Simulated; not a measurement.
## Cu (Copper): pressure against volume, fitted and tested on a withheld row

System: Cu (Copper), 1 Cu in the cell, space group Fm-3m. From the study “Cu (Copper, Fm-3m): phonons against volume”.

Method: DFT PBEsol, scalar-relativistic, plane waves, PAW. Settings shared by all rows: cutoff 420 eV, 24×24×24 k-mesh, Methfessel-Paxton occupations, smearing width 0.2 eV, search for lower states off, PAW set soft 2.

Each row is one run; the cell is scaled evenly and the fractional positions agree within 0.0002.

Results; the value marked ? is withheld (times on 8 threads of Arm Neoverse N1, shared host):

| volume (Å³/atom) | pressure (GPa) | time |
| --- | --- | --- |
| 10.977 | 5.52 | 1.4 s |
| 11.147 | 2.64 | 1.1 s |
| 11.486 | -2.41 | 1.1 s |
| 11.656 | ? | 1.4 s |
| 11.882 | -7.27 | 1.1 s |

**Question.** Fit the rows given and predict the pressure at volume = 11.656 Å³/atom.

**Law.** The bulk modulus is B = −dP/d ln V, and it changes with volume, so the pressure is fitted as a parabola in u = ln(V/11.486). In symbols, P = c0 + c1 u + c2 u², with pressure in GPa.

**Fit.** Least squares on 4 rows gives c0 = -2.4129, c1 = -156.831 and c2 = 400.017.

| volume (Å³/atom) | u | computed | fit | computed − fit |
| --- | --- | --- | --- | --- |
| 10.977 | -0.045327 | 5.52 | 5.518 | 0.002 |
| 11.147 | -0.029958 | 2.64 | 2.645 | -0.005 |
| 11.486 | 0 | -2.41 | -2.413 | 0.003 |
| 11.882 | 0.033896 | -7.27 | -7.269 | -0.001 |

At V = 11.486, where u = 0, the slope gives B = −dP/d ln V = 157 GPa. The fit crosses zero pressure at u = -0.0148, V = 11.32 Å³/atom.

**Prediction.** At volume = 11.656 Å³/atom, u = 0.014692, so the law predicts -4.631 GPa. The computed value is -4.62 GPa, 0.011 above the prediction (0.2 % of it). The row lies between fitted rows, so this is an interpolation.

[Hosts, paths, dates, database ids (printed as entryN), source tags and the programs' standing remarks are cut or masked in the printed files.]

[A step with changed settings may run another functional than the one named; its input shows which.]
